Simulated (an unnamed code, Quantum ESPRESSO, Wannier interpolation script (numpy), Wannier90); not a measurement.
# Ta: spin Hall conductivity from Wannier functions, part 3 of 3

Aim: the intrinsic spin Hall conductivity of Ta and its change with filling.

Quantum ESPRESSO and Wannier90; PBE, plane waves, spinors with spin–orbit coupling; Wannier interpolation.

So far. Step 8 (Sums over the zone): The model follows the run's bands within 1.5 eV of the Fermi energy to 18 meV r.m.s. and 59 meV at worst, inside the 50 and 400 meV that were set as limits. Step 8 (Sums over the zone): On the meshes from coarse to fine the spin Hall component z:xy at 300 K reads -120, -119 and -120 (hbar/e) S/cm. The last step changes it by under 1 %, so at the Fermi energy the sum has settled for this model.

## Step 9: Spin Hall conductivity by postw90

Level of this step: PBE plane-wave DFT on spinors with spin-orbit coupling, PseudoDojo norm-conserving fully relativistic potentials; Wannier interpolation, rigid bands, intrinsic parts (Wannier90).

postw90 gives one component by its own formula, as a check of size and sign.

The input, w.win:

```
(the same file with)
berry = true
berry_task = shc
shc_method = qiao
berry_kmesh = 42 42 42
shc_alpha = 1
shc_beta = 2
shc_gamma = 3
kubo_adpt_smr = false
kubo_smr_fixed_en_width = 0.05
fermi_energy_min = 17.4882
fermi_energy_max = 19.4882
fermi_energy_step = 0.1
```

On the command line:

```
$ OMP_NUM_THREADS=1 mpirun -n 4 postw90.x w > shc.out
```

Log:

```text
[excerpt: banners, tables of k-points and intermediate centres left out]
                                    SYSTEM
                                    ------
                              Lattice Vectors (Ang)
                    a_1    -1.651280   1.651280   1.651280
                    a_2     1.651280  -1.651280   1.651280
                    a_3     1.651280   1.651280  -1.651280
                   Unit Cell Volume:      18.01035  (Ang^3)
                        Reciprocal-Space Vectors (Ang^-1)
                    b_1    -0.000000   1.902520   1.902520
                    b_2     1.902520  -0.000000   1.902520
                    b_3     1.902520   1.902520  -0.000000
 *----------------------------------------------------------------------------*
 |   Site       Fractional Coordinate          Cartesian Coordinate (Ang)     |
 +----------------------------------------------------------------------------+
 | ta   1   0.00000   0.00000   0.00000   |    0.00000   0.00000   0.00000    |
 *----------------------------------------------------------------------------*
 *-------------------------------- POSTW90 -----------------------------------*
 |  Number of Wannier Functions               :                18             |
 |  Number of electrons per state             :                 1             |
 |  Scissor shift applied to conduction bands :             0.000             |
 |  Number of valence bands                   :       not defined             |
 |  Fermi energy     :      21 steps from   17.488 to   19.488 eV             |
 |  Output verbosity (1=low, 5=high)          :                 1             |
 |  Timing Level (1=low, 5=high)              :                 1             |
 |  Optimisation (0=memory, 3=speed)          :                 3             |
[... cut ...]
 +----------------------------------------------------------------------------+
 | Completeness relation is fully satisfied [Eq. (B1), PRB 56, 12847 (1997)]  |
 +----------------------------------------------------------------------------+
 |                  b_k Vectors (Ang^-1) and Weights (Ang^2)                  |
 |                  ----------------------------------------                  |
 |            No.         b_k(x)      b_k(y)      b_k(z)        w_b           |
 |            ---        --------------------------------     --------        |
 +----------------------------------------------------------------------------+
 |                           b_k Directions (Ang^-1)                          |
 |                           -----------------------                          |
 |            No.           x           y           z                         |
 |            ---        --------------------------------                     |
 +----------------------------------------------------------------------------+
 Reading restart information from file w.chk :
 written on   at 19:21:23 ... done
 Reading overlaps from w.mmn in get_AA_R
 Reading spin matrices from w.spn in get_SS_R : Created
 Reading spin matrices from w.spn in get_SHC_R : Created
 Reading overlaps from w.mmn in get_SHC_R
 Properties calculated in module  b e r r y
   * Spin Hall Conductivity
     Qiao's SHC (Phys.Rev.B 98.214402)
     Fermi energy scan
 Calculation started
 Interpolation grid: 42 42 42
 Using fixed smearing
       fixed smearing width    0.050 eV
 Output data files related to Spin Hall conductivity:
   * w-shc-fermiscan.dat
 All done: postw90 exiting
```

T = 0 K, mesh [42, 42, 42]. Table of spin Hall conductivity, z:xy by shift of the Fermi energy, zero at the Fermi energy typed for the model:

```csv
shift of the Fermi energy (eV),"spin Hall conductivity, z:xy ((hbar/e) S/cm)"
-1.000,-271
-0.900,-269
-0.800,-269
-0.700,-366
-0.600,-443
-0.500,-389
-0.400,-146
-0.300,-54.9
-0.200,-16.9
-0.100,-76.2
0.000,-35.9
0.100,-116
0.200,-142
0.300,-225
0.400,-324
0.500,-482
0.600,-713
0.700,-778
0.800,-836
0.900,-894
1.000,-965
```

The scan is centred on the Fermi energy typed for the model. At zero temperature and on this coarse mesh it is a rough check: at zero shift it gives -35.9, and the dense sum at 300 K gave -120 for this component, at a Fermi energy moved by -67 meV. The two also damp close pairs of states differently (0.05 and 0.02 eV), which matters where spin–orbit splittings are that small.

## Step 10: A check by hand

The volume an atom is 18.01 Å³, and its cube root, d = 2.62 Å, serves as a length scale. One conductance quantum over that length gives (e²/h)/d = 3.874×10⁻⁵ S / 2.62×10⁻⁸ cm = 1479 S/cm. The computed -120 (ħ/e) × S/cm is -0.08 of that. For a sample with a resistivity of 50 μΩ cm (σ = 2×10⁴ S/cm, a value assumed for the example) the spin Hall angle, θ = (2e/ħ) σ_s/σ, would be 2 × -120/20000 = -1.2 %; authors who leave out the factor 2 quote half of that.

## Step 11: Summary of results

- spin Hall conductivity z:xy (spin:current,field) at 300 K: -120 (hbar/e) S/cm
- orbital Hall conductivity z:xy at 300 K, atom-centred L of all projected shells: 4116 (hbar/e) S/cm
- Wannier functions: 18, miss along the path 18 meV r.m.s. near the Fermi energy

In words: The spin Hall conductivity z:xy is -120 (hbar/e) S/cm. Along the transition series the intrinsic spin Hall conductivity tends to be negative up to about seven s and d electrons an atom and positive beyond, following the sign of L·S. This crystal has 5, and its sign follows the trend. Only the intrinsic part is computed; wherever there are carriers, scattering adds side-jump and skew parts of either sign.

[Logs and program files are shortened in this print: banners, set-up blocks, solver, clock and traceback lines can be left out without a mark of their own.]

[Logs are printed without paths, hosts, clocks, repeated set-up lines and the standing remarks that a program may print on its own settings, such as how far it seeks lower states.]

[Hosts, paths, dates, database ids (printed as entryN), source tags and the programs' standing remarks are cut or masked in the printed files.]

[Where a cell is said to come from a database of computed structures, the database is the Materials Project.]

[Lattice constants of own cells that a recipe calls measured were typed without a cited source.]

[This study's Quantum ESPRESSO runs used version 7.5.]
